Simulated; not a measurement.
# Charge state −1 of V_N in AlN (P6_3mc)

Aim: the structure, spin and electronic states of V_N in AlN (P6_3mc) with charge −1. The model is a cell of 96 host atoms with 1 N taken out.

Calculated with an electronic-structure code; plane-wave PAW DFT, r2SCAN; relaxation and single points of a defect supercell at fixed charge in a uniform background.

## (1) The starting structure

The cell holds 95 atoms: 48 Al and 47 N. Its edges and angles: a = 10.761 Å, b = 10.761 Å, c = 9.956 Å, α = 90.0°, β = 90.0°, γ = 120.0°. It derives from AlN (space group P6_3mc). Nearest the centre at fractional (0.667, 0.500, 0.440): Al52 at 1.89 Å, Al77 at 1.89 Å, Al78 at 1.89 Å, Al74 at 1.90 Å, N70 at 3.07 Å, N94 at 3.07 Å, N95 at 3.07 Å, N58 at 3.07 Å. The cell carries charge −1.

Known beforehand: the electronic dielectric constant, (4.49, 4.49, 4.72), and the static one, (8.15, 8.15, 9.65), computed on the host (DFPT, PBEsol, on the r2SCAN cell), and a cell off the functional's own equilibrium shifts the ionic part.

The cell's shortest repeat is 10.0 Å.

## (2) Relaxing the atoms, r2SCAN

Each atom starts 0.05 Å or so off its site in a random direction: a symmetric start keeps its symmetry, and would miss off-centre moves and Jahn–Teller distortions. Forces are taken at one point at (¼, ¼, ¼). The cell holds 1 electron more than the neutral one, with a uniform background that keeps it neutral on the whole.

Input file qm1.relax/input.yaml:

```yaml
crystal:
  lattice:
    - [4.65978274, 2.69032688, 0.0]
    - [-4.65978279, 2.69032679, 0.0]
    - [0.0, 0.0, 4.97823886]
  atoms:
    - { symbol: Al, position: [0.0, 0.33333333, 0.49920333] }
    - { symbol: Al, position: [0.33333333, 0.0, 0.49920333] }
    - { symbol: Al, position: [0.66666667, 0.66666667, 0.49920333] }
    - { symbol: Al, position: [0.0, 0.66666667, 0.99920333] }
    - { symbol: Al, position: [0.33333333, 0.33333333, 0.99920333] }
    - { symbol: Al, position: [0.66666667, 0.0, 0.99920333] }
    - { symbol: "N", position: [0.0, 0.33333333, 0.88079667] }
    - { symbol: "N", position: [0.33333333, 0.0, 0.88079667] }
    - { symbol: "N", position: [0.66666667, 0.66666667, 0.88079667] }
    - { symbol: "N", position: [0.0, 0.66666667, 0.38079667] }
    - { symbol: "N", position: [0.33333333, 0.33333333, 0.38079667] }
    - { symbol: "N", position: [0.66666667, 0.0, 0.38079667] }
  supercell: [2, 2, 2]
  defects: [{ vacancy: 79 }]
total_charge: -1
basis:
  ecutwfc: 500
  xc_grid: 2
hamiltonian:
  xc: r2scan
  pseudopotentials: { kind: paw, paw: { folder: soft_1 } }
kpoints:
  mp_grid: { grid: [1, 1, 1], shift: [0.25, 0.25, 0.25] }
scf:
  occupations: { method: fixed }
  max_iter: 60
output:
  forces: true
  charged_corrections: { epsilon: [4.49, 4.49, 4.72], static_epsilon: [8.15, 8.15, 9.65] }
relax:
  f_tol: 0.02
  max_steps: 80
  random_displacement: { amplitude: 0.05, seed: 1186 }
checkpoint:
  write: "../qm1.relax.run"
  compress: false
  write_wavefunctions: true
  write_every: 100000
```

On the command line:

```sh
$ dft run input.yaml --threads 8 --pin off --max-ram 15073MiB --backend cpu --events-out ev --progress --plain --runs-dir out
```

Numbers of over 12 decimals in the logs are rounded to 6 here.

The program printed:

```text
[... repeated set-up lines and file paths are left out, and long positions are rounded to six places ...]
Engine: dft, aarch64-unknown-linux-gnu
Pseudopotentials: kind: paw
Pseudopotential: Al, paw, valence charge 3, recommended cutoff 500 eV (meta_gga), soft_1/Al.paw
Pseudopotential: N, paw, valence charge 5, recommended cutoff 500 eV (meta_gga), soft_1/N.paw
Functional definition: r2SCAN
  parameter k0 = 0.174
  parameter k1 = 0.065
  parameter a1 = 4.9479
  exchange = r2scan_x(k0 = k0, k1 = k1, a1 = a1)
  correlation = r2scan_c
Crystal: 95 atoms, lattice volume = 998.542 Å³
Basis set: ecut = 500 eV, 25363 PW (Γ), exchange–correlation on 160×160×150 points (8 copies of the dense FFT grid, shifted against one another)
Bands: 285, of which v1, the nominal top of the filled ones, is band 190 counted from 1 (189 counted from 0)
Symmetry: 1 space group operations
k-points: 1
Non-local potential: Al, projectors of the file, l = 0: 2, l = 1: 2, l = 2: 1
Non-local potential: N, projectors of the file, l = 0: 2, l = 1: 2, l = 2: 1
PAW form: soft (Blöchl's): semilocal exchange-correlation on the pseudo side does not see the compensation charge
PAW frozen core: Al, regenerated for the run's functional (the file was generated under x = pbe(κ = 0.804, μ = 0.219515), c = pbe(β = 0.066725))
PAW frozen core: N, regenerated for the run's functional (the file was generated under x = pbe(κ = 0.804, μ = 0.219515), c = pbe(β = 0.066725))
PAW one-centre angular grid: Al, 302 points (default); XC on 160 Gauss nodes
PAW one-centre angular grid: N, 302 points (default); XC on 160 Gauss nodes
Initial density: superposition of atomic densities (chi_scale 0.1, normalization cell, long waves kept (reshape's long-wave potential 0.19 eV rms))
Initial wavefunctions: pseudopotential atomic-orbital guess
Functional: x = r2scan, c = r2scan; τ floored in thin density (d = 2e-4 eV/Å³)
SCF iter   1: F=—  HF=-44207.028731 eV  |F-HF|=—  |Δ(HF+E_count)|=         —  Δρ=1.31e-1  dr2=2.12e2  dr2_τ=2.52e1  ethr=3.10e-3  ⟨swp⟩=4.0  Hψ=899  notcnv=0  defer=93
preconditioner: auto → Resta (q_TF=auto, 2.323 Å⁻¹)  ε∞=3.3  [insulator: Δε(μ)=0.072 eV  Ē_g=15.119 eV  n_scr=198 (ndim 8)  ℏωp=22.9 eV  f_vac=0.000  ε∞_Penn≈3.3]
SCF iter   2: F=—  HF=-44156.201633 eV  |F-HF|=—  |Δ(HF+E_count)|=    5.08e1  Δρ=4.70e-2  dr2=1.64e1  dr2_τ=4.74e0  ethr=3.10e-3  ⟨swp⟩=4.0  Hψ=612  notcnv=0  defer=93
SCF iter   3: F=—  HF=-44161.123276 eV  |F-HF|=—  |Δ(HF+E_count)|=    4.92e0  Δρ=2.52e-2  dr2=5.11e0  dr2_τ=2.35e-1  ethr=3.10e-3  ⟨swp⟩=3.0  Hψ=441  notcnv=0  defer=93
SCF iter   4: F=—  HF=-44161.587787 eV  |F-HF|=—  |Δ(HF+E_count)|=   4.65e-1  Δρ=1.27e-2  dr2=2.73e0  dr2_τ=1.12e-1  ethr=1.34e-3  ⟨swp⟩=4.0  Hψ=401  notcnv=0  defer=93
SCF iter   5: F=—  HF=-44161.376777 eV  |F-HF|=—  |Δ(HF+E_count)|=   2.11e-1  Δρ=7.65e-3  dr2=1.29e0  dr2_τ=9.42e-3  ethr=7.18e-4  ⟨swp⟩=2.0  Hψ=297  notcnv=0  defer=93
SCF iter   6: F=—  HF=-44161.360020 eV  |F-HF|=—  |Δ(HF+E_count)|=   1.68e-2  Δρ=6.48e-3  dr2=9.09e-1  dr2_τ=1.00e-2  ethr=3.39e-4  ⟨swp⟩=2.0  Hψ=197  notcnv=0  defer=93
SCF iter   7: F=—  HF=-44161.342284 eV  |F-HF|=—  |Δ(HF+E_count)|=   1.77e-2  Δρ=5.22e-3  dr2=5.61e-1  dr2_τ=5.70e-3  ethr=2.39e-4  ⟨swp⟩=2.0  Hψ=197  notcnv=0  defer=91
SCF iter   8: F=—  HF=-44161.336314 eV  |F-HF|=—  |Δ(HF+E_count)|=   5.97e-3  Δρ=6.49e-3  dr2=9.08e-1  dr2_τ=6.45e-3  ethr=1.48e-4  ⟨swp⟩=2.0  Hψ=196  notcnv=0  defer=91
SCF iter   9: F=—  HF=-44161.322844 eV  |F-HF|=—  |Δ(HF+E_count)|=   1.35e-2  Δρ=4.31e-3  dr2=4.02e-1  dr2_τ=3.65e-3  ethr=1.48e-4  ⟨swp⟩=2.0  Hψ=196  notcnv=0  defer=91
SCF iter  10: F=—  HF=-44161.327869 eV  |F-HF|=—  |Δ(HF+E_count)|=   5.03e-3  Δρ=6.61e-3  dr2=9.55e-1  dr2_τ=7.45e-3  ethr=1.06e-4  ⟨swp⟩=2.0  Hψ=196  notcnv=0  defer=91  recentre
[...]
SCF iter  51: F=—  HF=-44161.322788 eV  |F-HF|=—  |Δ(HF+E_count)|=   4.71e-5  Δρ=4.28e-3  dr2=4.00e-1  dr2_τ=3.25e-3  ethr=1.00e-5  ⟨swp⟩=2.0  Hψ=198  notcnv=0  defer=93
SCF iter  52: F=—  HF=-44161.322846 eV  |F-HF|=—  |Δ(HF+E_count)|=   5.84e-5  Δρ=3.46e-3  dr2=2.62e-1  dr2_τ=2.58e-3  ethr=1.00e-5  ⟨swp⟩=2.0  Hψ=198  notcnv=0  defer=93
SCF iter  53: F=—  HF=-44161.322659 eV  |F-HF|=—  |Δ(HF+E_count)|=   1.87e-4  Δρ=5.25e-3  dr2=6.02e-1  dr2_τ=5.14e-3  ethr=1.00e-5  ⟨swp⟩=2.0  Hψ=198  notcnv=0  defer=93  recentre
SCF iter  54: F=—  HF=-44161.322733 eV  |F-HF|=—  |Δ(HF+E_count)|=   7.48e-5  Δρ=2.82e-3  dr2=1.74e-1  dr2_τ=1.40e-3  ethr=1.00e-5  ⟨swp⟩=2.0  Hψ=196  notcnv=0  defer=91
SCF iter  55: F=—  HF=-44161.323012 eV  |F-HF|=—  |Δ(HF+E_count)|=   2.79e-4  Δρ=3.73e-3  dr2=3.02e-1  dr2_τ=2.70e-3  ethr=1.00e-5  ⟨swp⟩=2.0  Hψ=198  notcnv=0  defer=93
SCF iter  56: F=—  HF=-44161.322761 eV  |F-HF|=—  |Δ(HF+E_count)|=   2.51e-4  Δρ=3.41e-3  dr2=2.53e-1  dr2_τ=2.10e-3  ethr=1.00e-5  ⟨swp⟩=2.0  Hψ=198  notcnv=0  defer=93
SCF iter  57: F=—  HF=-44161.322822 eV  |F-HF|=—  |Δ(HF+E_count)|=   6.08e-5  Δρ=3.85e-3  dr2=3.24e-1  dr2_τ=3.04e-3  ethr=1.00e-5  ⟨swp⟩=2.0  Hψ=198  notcnv=0  defer=93
SCF iter  58: F=—  HF=-44161.322586 eV  |F-HF|=—  |Δ(HF+E_count)|=   2.36e-4  Δρ=4.14e-3  dr2=3.72e-1  dr2_τ=3.22e-3  ethr=1.00e-5  ⟨swp⟩=1.0  Hψ=487  notcnv=0
SCF iter  59: F=—  HF=-44161.322708 eV  |F-HF|=—  |Δ(HF+E_count)|=   1.22e-4  Δρ=3.72e-3  dr2=3.03e-1  dr2_τ=3.05e-3  ethr=1.00e-5  ⟨swp⟩=1.0  Hψ=487  notcnv=0
SCF iter  60: F=—  HF=-44161.322386 eV  |F-HF|=—  |Δ(HF+E_count)|=   3.22e-4  Δρ=4.85e-3  dr2=5.13e-1  dr2_τ=4.53e-3  ethr=1.00e-5  ⟨swp⟩=1.0  Hψ=487  notcnv=0
Error: did not converge after 60 iterations: dr2 = 5.13e-1 (threshold 1.00e-5), under the density mixer `msr1`, which `scf.mixing.algorithm: auto` chose by the deck's other keys (type `scf.mixing.algorithm: msr1` to keep it); [...]
```

It took 37 s on 8 threads of Arm Neoverse V2, shared host; peak memory 2.2 GiB.

Residual by cycle:

cycle, log10 residual and a bar from the least value:
```
        1        2.3 ##############################
        6        0.0 ###########
       12       -0.4 #########
       17       -0.7 #####
       22       -1.4 
       28       -0.2 ##########
       33       -0.4 ########
       39       -0.5 ########
       44       -0.5 ########
       49       -0.7 ######
       55       -0.5 #######
       60       -0.3 #########
```

The run stopped without converging, so none of its numbers is a property of the system.

After 60 cycles the residual stands at 0.51, against 0.15 at cycle 31 and a least value of 0.038. The cap of 60 cycles in the input ended the loop.

The program's message: “Error: did not converge after 60 iterations: dr2 = 5.13e-1 (threshold 1.00e-5), under the density mixer `msr1`, which `scf.mixing.algorithm: auto` chose by the deck's other keys (type `scf.mixing.algo …”

## (3) Relaxing the atoms

Random displacements of about 0.05 Å break the site symmetry at the start, so that the relaxation can reach a distorted minimum if there is one. Forces are taken at one point at (¼, ¼, ¼). The cell holds 1 electron more than the neutral one, with a uniform background that keeps it neutral on the whole.

The mend: a small smearing, so that levels that cross can share an electron.

qm1.relax_smeared/input.yaml, as its differences from qm1.relax/input.yaml of step 2:

```diff
@@ -30,3 +30,3 @@
 scf:
-  occupations: { method: fixed }
+  occupations: { method: fermi_dirac, width: 0.01 }
   max_iter: 60
@@ -40,3 +40,3 @@
 checkpoint:
-  write: "../qm1.relax.run"
+  write: "../qm1.relax_smeared.run"
   compress: false
```

The program printed:

```text
[...]
Crystal: 95 atoms, lattice volume = 998.542 Å³
Basis set: ecut = 500 eV, 25363 PW (Γ), exchange–correlation on 160×160×150 points (8 copies of the dense FFT grid, shifted against one another)
Bands: 285, of which v1, the nominal top of the filled ones, is band 190 counted from 1 (189 counted from 0)
Symmetry: 1 space group operations
k-points: 1
[...]
SCF iter   1: F=—  HF=-44207.031000 eV  |F-HF|=—  |Δ(HF+E_count)|=         —  Δρ=1.31e-1  dr2=2.12e2  dr2_τ=2.52e1  ethr=3.10e-3  ⟨swp⟩=6.0  Hψ=1106  notcnv=0  defer=79
[...]
SCF iter  14: F=-44161.351468 eV  HF=-44161.351468 eV  |F-HF|=3.12e-7  |Δ(HF+E_count)|=   3.96e-6  Δρ=1.20e-5  dr2=2.17e-6  dr2_τ=1.42e-7  ethr=2.63e-9  ⟨swp⟩=2.0  Hψ=655  notcnv=0
SCF 1 converged in 14 iterations: F = -44161.351468 eV  dr2 = 2.17e-6
[...]
relax step   1: F+E_penalty+E_count = -44161.35146762 eV  Δ(F+E_penalty+E_count) = +0.000e0 eV  max|allowed force component| = 2.384e0 eV/Å  Δτ_max = 0.0000 Å  (14 SCF iters, dr2 threshold 1.00e-5 eV, accepted)
[... the SCF cycles and remarks between the steps are left out from here to the last step ...]
relax step   2: F+E_penalty+E_count = -44163.64412648 eV  Δ(F+E_penalty+E_count) = -2.293e0 eV  max|allowed force component| = 1.745e0 eV/Å  Δτ_max = 0.1470 Å  (9 SCF iters, dr2 threshold 1.00e-4 eV, accepted)
relax step   3: F+E_penalty+E_count = -44164.47136507 eV  Δ(F+E_penalty+E_count) = -8.272e-1 eV  max|allowed force component| = 1.321e0 eV/Å  Δτ_max = 0.2000 Å  (6 SCF iters, dr2 threshold 1.00e-4 eV, accepted)
relax step   4: F+E_penalty+E_count = -44164.91382556 eV  Δ(F+E_penalty+E_count) = -4.425e-1 eV  max|allowed force component| = 5.965e-1 eV/Å  Δτ_max = 0.0921 Å  (6 SCF iters, dr2 threshold 1.00e-4 eV, accepted)
relax step   5: F+E_penalty+E_count = -44164.98517786 eV  Δ(F+E_penalty+E_count) = -7.135e-2 eV  max|allowed force component| = 4.867e-1 eV/Å  Δτ_max = 0.2000 Å  (6 SCF iters, dr2 threshold 7.25e-5 eV, accepted)
relax step   6: F+E_penalty+E_count = -44164.88361623 eV  Δ(F+E_penalty+E_count) = +1.016e-1 eV  max|allowed force component| = 1.181e0 eV/Å  Δτ_max = 0.2000 Å  (6 SCF iters, dr2 threshold 4.83e-5 eV, rejected (line search))
relax step   7: F+E_penalty+E_count = -44165.12612664 eV  Δ(F+E_penalty+E_count) = -1.409e-1 eV  max|allowed force component| = 4.783e-1 eV/Å  Δτ_max = 0.0974 Å  (8 SCF iters, accepted)
relax step   8: F+E_penalty+E_count = -44165.16884247 eV  Δ(F+E_penalty+E_count) = -4.272e-2 eV  max|allowed force component| = 2.811e-1 eV/Å  Δτ_max = 0.1000 Å  (5 SCF iters, dr2 threshold 1.00e-4 eV, accepted)
relax step   9: F+E_penalty+E_count = -44165.18899758 eV  Δ(F+E_penalty+E_count) = -2.016e-2 eV  max|allowed force component| = 1.053e-1 eV/Å  Δτ_max = 0.0264 Å  (4 SCF iters, dr2 threshold 2.73e-5 eV, accepted)
relax step  10: F+E_penalty+E_count = -44165.11622509 eV  Δ(F+E_penalty+E_count) = +7.277e-2 eV  max|allowed force component| = 6.561e-1 eV/Å  Δτ_max = 0.0859 Å  (6 SCF iters, dr2 threshold 1.55e-6 eV, rejected (line search))
relax step  11: F+E_penalty+E_count = -44165.19641195 eV  Δ(F+E_penalty+E_count) = -7.414e-3 eV  max|allowed force component| = 5.392e-2 eV/Å  Δτ_max = 0.0236 Å  (7 SCF iters, accepted)
relax step  12: F+E_penalty+E_count = -44165.18830883 eV  Δ(F+E_penalty+E_count) = +8.103e-3 eV  max|allowed force component| = 1.448e-1 eV/Å  Δτ_max = 0.0306 Å  (6 SCF iters, dr2 threshold 4.08e-7 eV, rejected (line search))
relax step  13: F+E_penalty+E_count = -44165.19840079 eV  Δ(F+E_penalty+E_count) = -1.989e-3 eV  max|allowed force component| = 2.793e-2 eV/Å  Δτ_max = 0.0138 Å  (7 SCF iters, accepted)
SCF iter   1: F=—  HF=-44165.199240 eV  |F-HF|=—  |Δ(HF+E_count)|=         —  Δρ=3.12e-4  dr2=1.24e-3  dr2_τ=3.17e-3  ethr=2.48e-6  ⟨swp⟩=5.0  Hψ=793  notcnv=0  defer=58
[...]
SCF iter   6: F=-44165.198942 eV  HF=-44165.198942 eV  |F-HF|=6.55e-10  |Δ(HF+E_count)|=   6.43e-8  Δρ=1.07e-6  dr2=1.14e-8  dr2_τ=1.33e-9  ethr=2.63e-11  ⟨swp⟩=4.0  Hψ=670  notcnv=0
SCF 14 converged in 6 iterations: F = -44165.198942 eV  dr2 = 1.14e-8
relax step  14: F+E_penalty+E_count = -44165.19894206 eV  Δ(F+E_penalty+E_count) = -5.413e-4 eV  max|allowed force component| = 1.175e-2 eV/Å  Δτ_max = 0.0052 Å  (6 SCF iters, accepted)
NSCF: frozen V_eff on 1 k-points
the band table was solved once a step of the walk had ended and its energy, with any forces and stress, was formed, with the checks that follow a solve (1299 applications of the Hamiltonian). They found nothing against the state; [...]
iter 1 solved again at ethr=2.99e-12 eV; its pass at ethr=3.10e-3 eV (dr2=1.14e-8 eV) is discarded
[...]
SCF iter   2: F=-44165.198942 eV  HF=-44165.198942 eV  |F-HF|=2.15e-9  |Δ(HF+E_count)|=   1.48e-9  Δρ=4.92e-7  dr2=2.33e-9  dr2_τ=2.09e-10  ethr=2.99e-12  ⟨swp⟩=3.0  Hψ=481  notcnv=0
SCF 15 converged in 2 iterations: F = -44165.198942 eV  dr2 = 2.33e-9
[...]
SCF converged after 2 iterations
Free energy (F): -44165.198942 eV
[...]
Internal energy: -44165.198942 eV  (E = F + TS)
E sigma→0 (E₀):  -44165.198942 eV
Fermi energy:    11.009138 eV
[...]
--- Forces (eV/Å), atoms counted from 1 ---
  atom   1  Al    -0.00048588    -0.00230724    -0.00015150
  atom   2  Al     0.00000229    -0.00078619     0.00057136
  [... 49 atoms left out ...]
  atom  52  Al     0.00784433    -0.00563321     0.00312529
  [... 5 atoms left out ...]
  atom  58  N      0.00523775    -0.00245137     0.00071882
  [... 11 atoms left out ...]
  atom  70  N     -0.00411276     0.00376121     0.00057710
  [... 3 atoms left out ...]
  atom  74  Al    -0.00021596     0.00021602     0.00371032
  [... 2 atoms left out ...]
  atom  77  Al     0.00656331     0.00907759     0.00383342
  atom  78  Al    -0.00839619     0.00288396     0.01186938
  [... 3 atoms left out ...]
  atom  82  N      0.00067447     0.00515259    -0.00062787
  atom  83  N      0.00573156    -0.00063851    -0.00438477
  [... 10 atoms left out ...]
  atom  94  N     -0.00081013    -0.00684658    -0.00040106
  atom  95  N      0.00354778    -0.00121830     0.01114031
  max |Σ_I F_I| component: 1.07e-2 eV/Å
--- Charged-cell corrections in eV (Makov–Payne, q = -1.000 e, ε = [8.150, 8.150, 9.650]) ---
  F (periodic)     = -44165.198942  (uncorrected; the corrections below are reported, never added to it)
  E_corr1          = +0.238391  (monopole, q²α_M/2ε̄L, of the cell on which ε is isotropic)
  F Makov-Payne    = -44164.960551  (F + E_corr1; no measured alignment; for a localised charge, not one spread in a band: unchecked)
  no potential alignment in this run, which stands beside a crystal: run the host's input off dft write-host-input, and read the two finished runs by dft place-levels (neither reads a slab, a wire or a sheet, whose cell leaves a vacuum)
--- Band table (eV) ---
[...]
--- Relaxed structure (14 steps of the walk, 11 accepted, 0 SCFs on fresh bases) ---
  F+E_penalty+E_count = -44165.19894206 eV   max|allowed force component| = 1.175e-2 eV/Å
  atoms:
    - { symbol: Al, position: [-1.4477885568339732e-5, 0.165228, 0.250001] }
    - { symbol: Al, position: [0.166589, -0.000157, 0.250146] }
    [... 49 atoms left out ...]
    - { symbol: Al, position: [0.500835, 0.352283, 0.508207] }
    [... 5 atoms left out ...]
    - { symbol: N, position: [0.504663, 0.338102, 0.191257] }
    [... 11 atoms left out ...]
    - { symbol: N, position: [0.492618, 0.327123, 0.699034] }
    [... 3 atoms left out ...]
    - { symbol: Al, position: [0.683672, 0.500744, 0.252449] }
    [... 2 atoms left out ...]
    - { symbol: Al, position: [0.648911, 0.647129, 0.507487] }
    - { symbol: Al, position: [0.827578, 0.500626, 0.479448] }
    [... 3 atoms left out ...]
    - { symbol: N, position: [0.666657, 0.662523, 0.190832] }
    - { symbol: N, position: [0.845012, 0.500074, 0.174994] }
    [... 10 atoms left out ...]
    - { symbol: N, position: [0.665619, 0.672681, 0.698446] }
    - { symbol: N, position: [0.828446, 0.500182, 0.678891] }
```

The job ended after 2.3 min (8 threads; peak memory 2.5 GiB; 17 min of CPU time).

Step by step:

| step | energy less that of the first step (eV) | largest force component (eV/Å) |
| --- | --- | --- |
| 1 | 0.0000 | 2.3837 |
| 2 | -2.2927 | 1.7449 |
| 3 | -3.1199 | 1.3209 |
| 4 | -3.5624 | 0.5965 |
| 5 | -3.6337 | 0.4867 |
| 6 | -3.5321 | 1.1809 |
| 7 | -3.7747 | 0.4783 |
| 8 | -3.8174 | 0.2811 |
| 9 | -3.8375 | 0.1053 |
| 10 | -3.7648 | 0.6561 |
| 11 | -3.8449 | 0.0539 |
| 12 | -3.8368 | 0.1448 |
| 13 | -3.8469 | 0.0279 |
| 14 | -3.8475 | 0.0117 |

Relaxation steps 6, 10, 12 were tried and not accepted.

The atoms that moved most (Å, from the sites as typed, ahead of the random displacement, the mean shift of all atoms taken out):

```csv
atom,dx,dy,dz,length
Al77,0.023,-0.199,0.084,0.217
Al52,-0.163,0.108,0.091,0.216
Al78,-0.054,-0.026,-0.195,0.204
N83,0.114,0.065,-0.148,0.198
Al74,0.157,0.098,0.034,0.188
N95,-0.041,-0.023,-0.109,0.119
N70,-0.005,-0.071,0.092,0.116
N55,-0.076,0.070,0.035,0.109
```

The largest force component ends at 0.0117 eV/Å, within the tolerance of 0.02 eV/Å. The energy fell by 3.85 eV, counted from the randomly displaced start.

The atoms nearest to the centre after the run:

```
atom  distance (Å)
Al78         1.771
Al77         1.814
Al52         1.825
Al74         1.880
 N95         2.944
Al85         3.006
 N55         3.007
 N80         3.011
 N58         3.032
 N82         3.039
```

[end of part 1 of 2]

[Logs are printed without paths, hosts, clocks, repeated set-up lines and the standing remarks that a program may print on its own settings, such as how far it seeks lower states.]

[Hosts, paths, dates, database ids (printed as entryN), source tags and the programs' standing remarks are cut or masked in the printed files.]

[A defect's name tells the site on which it was built; relaxed atoms can leave that site.]

[For some hosts the program warned that the k-mesh of the response run may be too coarse for force constants and the static dielectric constant; such warnings are not shown here.]
